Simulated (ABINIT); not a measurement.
# A GW chain in ABINIT: MgO (P6_3/mmc), part 3 of 3

How does a plane-wave GW calculation on MgO (P6_3/mmc) run from the first input to the gap?

ABINIT 10.8.3; LDA and many-body steps on it, plane waves. Known limits of the many-body steps: not at the basis limit; coarse k mesh.

So far. Step 3 (Bands along the symmetry lines): The gap is 3.366 eV, as in the run before at this level. Step 4 (Empty states on the mesh, 3×3×4 mesh, 49 bands): On this mesh the gap is 3.366 eV.

**5. Screening, 3×3×4 mesh, 45 bands, screening to 106.1 eV**

The RPA dielectric matrix is built and inverted for each q.

This step: RPA screening on LDA, plane waves, norm-conserving pseudopotentials.

Input file run.abi:

```
acell 3*1.0 Angstrom
rprim 
  3.486377862706 0.000000000024 0.000000000000
  -1.743188931373 3.019291796283 0.000000000000
  0.000000000000 0.000000000000 4.178041220000
ntypat 2
znucl 12 8
natom 4
typat 1 1 2 2
xred 
  0.666666666667 0.333333333333 0.750000000000
  0.333333333333 0.666666666667 0.250000000000
  0.666666666667 0.333333333333 0.250000000000
  0.333333333333 0.666666666667 0.750000000000
pp_dirpath "pseudos"
pseudos "Mg.upf, O.upf"
ecut 38
ngkpt 3 3 4
nshiftk 1
shiftk 0 0 0
kptopt 1
chksymbreak 0
istwfk *1
occopt 1
irdwfk 1
optdriver 3
nband 45
ecuteps 3.9
inclvkb 2
awtr 1
symchi 1
indata_prefix "in"
outdata_prefix "out"
tmpdata_prefix "tmp"
```

On the command line:

```console
$ OMP_NUM_THREADS=1 mpirun -n 4 abinit run.abi > log
```

Numbers of over 12 decimals in the logs are rounded to 6 here.

Log:

```text
.Version 10.8.3 of ABINIT. v10.8.2 released Aug 2026.

 Symmetries : space group P6_3/m m c (#194); Bravais hP (primitive hexag.)
[... echo of the input left out ...]
== DATASET  1 ==================================================================
-   mpi_nproc: 4, omp_nthreads: 1 (-1 if OMP is not activated)

--- !DatasetInfo
iteration_state: {dtset: 1, }
dimensions: {natom: 4, nkpt: 9, mband: 45, nsppol: 1, nspinor: 1, nspden: 1, mpw: 3333, }
cutoff_energies: {ecut:  38.0, pawecutdg:  -1.0, }
electrons: {nelect:   3.20000000E+01, charge:   0.00000000E+00, occopt:   1.00000000E+00, tsmear:   1.00000000E-02, }

 SCREENING: Calculation of the susceptibility and dielectric matrices

 Based on a program developped by R.W. Godby, V. Olevano, G. Onida, and L. Reining.
 Incorporated in ABINIT by V. Olevano, G.-M. Rignanese, and M. Torrent.
.Using double precision arithmetic ; gwpc =  8

[... cell and pseudopotentials left out ...]
--------------------------------------------------------------------------------

 ==== K-mesh for the wavefunctions ====
 Number of points in the irreducible wedge :     9
[... list of points left out ...]
 Together with 24 symmetry operations and time-reversal symmetry
 yields    36 points in the full Brillouin Zone.

 ==== Q-mesh for the screening function ====
 Number of points in the irreducible wedge :     9
[... list of points left out ...]
 Together with 24 symmetry operations and time-reversal symmetry
 yields    36 points in the full Brillouin Zone.

 setmesh: FFT mesh size selected  =    24x   24x   30
          total number of points  =        17280

 vcoul_init : cutoff-mode = AUXILIARY_FUNCTION
 q-points for optical limit:   1
     1)      0.000010    0.000020    0.000030

- screening: taking advantage of time-reversal symmetry
- Maximum band index for partially occupied states nbvw = 16
- Remaining bands to be divided among processors   nbcw = 29
- Number of bands treated by each node ~7

 Number of electrons calculated from density =   32.0000; Expected =   32.0000
 average of density, n =  0.107820
 r_s =    1.3034
 omega_plasma =   31.6742 [eV]

 calculating chi0 at frequencies [eV] :
  1    0.000000E+00    0.000000E+00
  2    0.000000E+00    3.167424E+01

--------------------------------------------------------------------------------
  q-point number  1        q = ( 0.000000, 0.000000, 0.000000) [r.l.u.]
--------------------------------------------------------------------------------
[... chi0 elements left out ...]
 For q-point:  0.000010 0.000020 0.000030
  dielectric constant =   2.9814
  dielectric constant without local fields =   3.1878

  Average fulfillment of the sum rule on Im[epsilon] for q-point    1 :     26.77  [%]
[... wings left out ...]
  q-point number  2        q = ( 0.333333, 0.000000, 0.000000) [r.l.u.]
--------------------------------------------------------------------------------
[... chi0 elements left out ...]
  Average fulfillment of the sum rule on Im[epsilon] for q-point    2 :     36.00  [%]

 [... 7 further q-points ...]
```

Elapsed: 9.1 s, on 4 MPI ranks of Arm Neoverse V1, shared host; peak memory 0.58 GiB; 36 s of CPU time.

Numbers from this step:

* ε∞ with local fields, on this mesh, along the program's q direction: 2.981
* the same without local fields: 3.188
* plasma frequency: 31.67 eV
* plane waves in the screening matrix: 109

Local fields lower ε∞ by 6 %. On a Γ-centred mesh this coarse the value itself is usually too large, while a short band sum pulls it down.

**6. Self-energy, 3×3×4 mesh, 45 bands, screening to 106.1 eV**

The self-energy is evaluated for the states that the input lists, and the levels follow from it, in one-shot runs by the linearised quasiparticle equation.

This step: G0W0 on LDA, plane waves, norm-conserving pseudopotentials.

Changes to run.abi since step 5:

```diff
@@ -25,8 +25,15 @@
 irdwfk 1
-optdriver 3
+optdriver 4
 nband 45
+gwcalctyp 0
+ecutsigx 38
+symsigma 1
+nkptgw 1
+kptgw 
+  0.0000000000 0.0000000000 0.0000000000
+bdgw 
+  14 18
 ecuteps 3.9
-inclvkb 2
-awtr 1
-symchi 1
+irdscr 1
+ppmodel 1
 indata_prefix "in"
```

Log:

```text
.Version 10.8.3 of ABINIT. v10.8.2 released Aug 2026.

 Symmetries : space group P6_3/m m c (#194); Bravais hP (primitive hexag.)
[... echo of the input left out ...]
== DATASET  1 ==================================================================
-   mpi_nproc: 4, omp_nthreads: 1 (-1 if OMP is not activated)

--- !DatasetInfo
iteration_state: {dtset: 1, }
dimensions: {natom: 4, nkpt: 9, mband: 45, nsppol: 1, nspinor: 1, nspden: 1, mpw: 3333, }
cutoff_energies: {ecut:  38.0, pawecutdg:  -1.0, }
electrons: {nelect:   3.20000000E+01, charge:   0.00000000E+00, occopt:   1.00000000E+00, tsmear:   1.00000000E-02, }

 SIGMA: Calculation of the GW corrections

 Based on a program developped by R.W. Godby, V. Olevano, G. Onida, and L. Reining.
 Incorporated in ABINIT by V. Olevano, G.-M. Rignanese, and M. Torrent.
.Using double precision arithmetic ; gwpc =  8

[... cell and pseudopotentials left out ...]
--------------------------------------------------------------------------------

 ==== K-mesh for the wavefunctions ====
 Number of points in the irreducible wedge :     9
[... list of points left out ...]
 Together with 24 symmetry operations and time-reversal symmetry
 yields    36 points in the full Brillouin Zone.

 ==== Q-mesh for screening function ====
 Number of points in the irreducible wedge :     9
[... list of points left out ...]
 Together with 24 symmetry operations and time-reversal symmetry
 yields    36 points in the full Brillouin Zone.

 vcoul_init : cutoff-mode = AUXILIARY_FUNCTION
 q-points for optical limit:   1
     1)      0.000010    0.000020    0.000030
 setmesh: FFT mesh size selected  =    36x   36x   48
          total number of points  =        62208

 Number of electrons calculated from density =   32.0000; Expected =   32.0000
 average of density, n =  0.107820
 r_s =    1.3034
 omega_plasma =   31.6742 [eV]

 === KS Band Gaps ===
  >>>> For spin  1
   Minimum direct gap =   3.3664 [eV], located at k-point      :   0.0000  0.0000  0.0000
   Fundamental gap    =   3.3664 [eV], Top of valence bands at :   0.0000  0.0000  0.0000
                                       Bottom of conduction at :   0.0000  0.0000  0.0000
 SIGMA fundamental parameters:
 PLASMON POLE MODEL  1
 number of plane-waves for SigmaX                 3327
 number of plane-waves for SigmaC and W            109
 number of plane-waves for wavefunctions          3327
 number of bands                                    45
 number of independent spin polarizations            1
 number of spinorial components                      1
 number of k-points in IBZ                           9
 number of q-points in IBZ                           9
 number of symmetry operations                      24
 number of k-points in BZ                           36
 number of q-points in BZ                           36
 number of frequencies for dSigma/dE                 9
 frequency step for dSigma/dE [eV]                0.25
 number of omega for Sigma on real axis              0
 max omega for Sigma on real axis  [eV]           0.00
 zcut for avoiding poles [eV]                     0.10

 EPSILON^-1 parameters (SCR file):
 dimension of the eps^-1 matrix on file            109
 dimension of the eps^-1 matrix used               109
 number of plane-waves for wavefunctions          3327
 number of bands                                    45
 number of q-points in IBZ                           9
 number of frequencies                               2
 number of real frequencies                          1
 number of imag frequencies                          1

 matrix elements of self-energy operator (all in [eV])

 Perturbative Calculation

--- !SelfEnergy_ee
iteration_state: {dtset: 1, }
kpoint     : [   0.000,    0.000,    0.000, ]
spin       : 1
KS_gap     :    3.366
QP_gap     :    5.530
Delta_QP_KS:    2.163
data: !SigmaeeData |
     Band     E0 <VxcDFT>   SigX SigC(E0)      Z dSigC/dE  Sig(E)    E-E0       E
       14   2.123 -18.920 -24.451   4.477   0.800  -0.249 -19.763  -0.843   1.280
       15   2.123 -18.920 -24.451   4.477   0.800  -0.249 -19.763  -0.843   1.280
       16   2.920 -19.927 -25.206   4.413   0.804  -0.244 -20.623  -0.696   2.224
       17   6.286 -11.373  -6.894  -2.773   0.859  -0.164  -9.907   1.467   7.753
       18  12.186 -10.863  -5.032  -3.418   0.865  -0.156  -8.776   2.086  14.273

== END DATASET(S) ==============================================================
================================================================================

 -outvars: echo values of variables after computation  --------
           etotal      0.0000000000E+00
            nband          45
             nkpt           9
          spgroup         194
 [... the other variables as echoed above ...]

 Calculation completed.
```

It took 2.7 s on 4 MPI ranks; peak memory 0.15 GiB.

Numbers from this step:

| Quantity | Value |
| --- | --- |
| G0W0 gap on the points computed | 5.529 eV |
| starting gap on the mesh | 3.366 eV |
| k of the valence top | 0, 0, 0 |
| k of the conduction bottom | 0, 0, 0 |
| Z at the valence top | 0.804 |
| Z at the conduction bottom | 0.859 |
| least direct G0W0 gap on the computed points | 5.529 eV |

The gap on the mesh goes from 3.37 eV to 5.53 eV, a correction of +2.16 eV.

Limits: finite bands, cutoff and mesh; coarse k mesh. v1 is the top filled band, c1 the lowest empty one. Levels before and after the correction, in eV, zero at the valence-band top of each column:

```tsv
	conduction bottom	valence top
Kohn-Sham	3.37	0.00
G0W0	5.53	0.00
```

```tsv
	level	energy (eV)
Kohn-Sham	Γ v3-v2	-0.797
Kohn-Sham	Γ v1	0.000
Kohn-Sham	Γ c1	3.366
Kohn-Sham	Γ c2	9.266
G0W0	Γ v3-v2	-0.944
G0W0	Γ v1	0.000
G0W0	Γ c1	5.529
G0W0	Γ c2	12.049
```

**7. Where the time went**

Times are wall times on 4 MPI ranks of Arm Neoverse V1, shared host, good to a factor of about two.

```tsv
step	time	share	memory (GiB)
ground state	19 s	30 %	0.31
bands along the symmetry lines	23 s	36 %	0.33
empty states on the mesh	10 s	16 %	0.27
screening	9.1 s	14 %	0.58
self-energy	2.7 s	4 %	0.15
```

**8. Summary of results**

| Item | Value |
| --- | --- |
| LDA gap | 3.37 eV, direct |
| G0W0 gap on the mesh | 5.53 eV |
| GW settings | 3×3×4 mesh, 45 bands, screening to 106.1 eV, Godby-Needs plasmon pole |
| known limits | not at the basis limit; coarse k mesh |

G0W0 moves the gap on the mesh from 3.37 eV to 5.53 eV (+2.16 eV), with Z of 0.80 and 0.86 at the edges. Local fields lower the RPA ε∞ on this mesh from 3.19 to 2.98; a Γ-centred mesh this coarse tends to raise both, most where the direct gap is narrow, while a short band sum lowers them. Only 1 of the mesh's irreducible points was corrected, so a valley elsewhere could overtake. Bands and cutoff are finite, so the gap is not at the basis limit. The miss can reach some tenths of an eV and take either sign; the mesh is an error of its own. In the G0W0 run levels were corrected at 1 k point alone, so a gap called «on the mesh» is the least over those, and an edge elsewhere would be missed. The 3×3×4 mesh is coarse for this cell, which bears on the long-range parts of exchange and screening.

[Paths, hosts, dates, memory and timing lines, banners, echoed tables and standing remarks are left out of the program output.]

[Logs are printed without paths, hosts, clocks, repeated set-up lines and the standing remarks that a program may print on its own settings, such as how far it seeks lower states.]

[Runs of the session that timed out or met a known fault of the program may be left out.]

[Hosts, paths, dates, database ids (printed as entryN), source tags and the programs' standing remarks are cut or masked in the printed files.]

[G0W0 gaps are taken among the corrected bands and points alone; a level outside them can change the order at an edge.]

[Where the unnamed code stands beside ABINIT at settings called matched, ABINIT's density can come from a denser mesh and the files from another edition; pairs whose starting gaps differed by over 0.03 eV were left out, so agreement reads better than it is.]
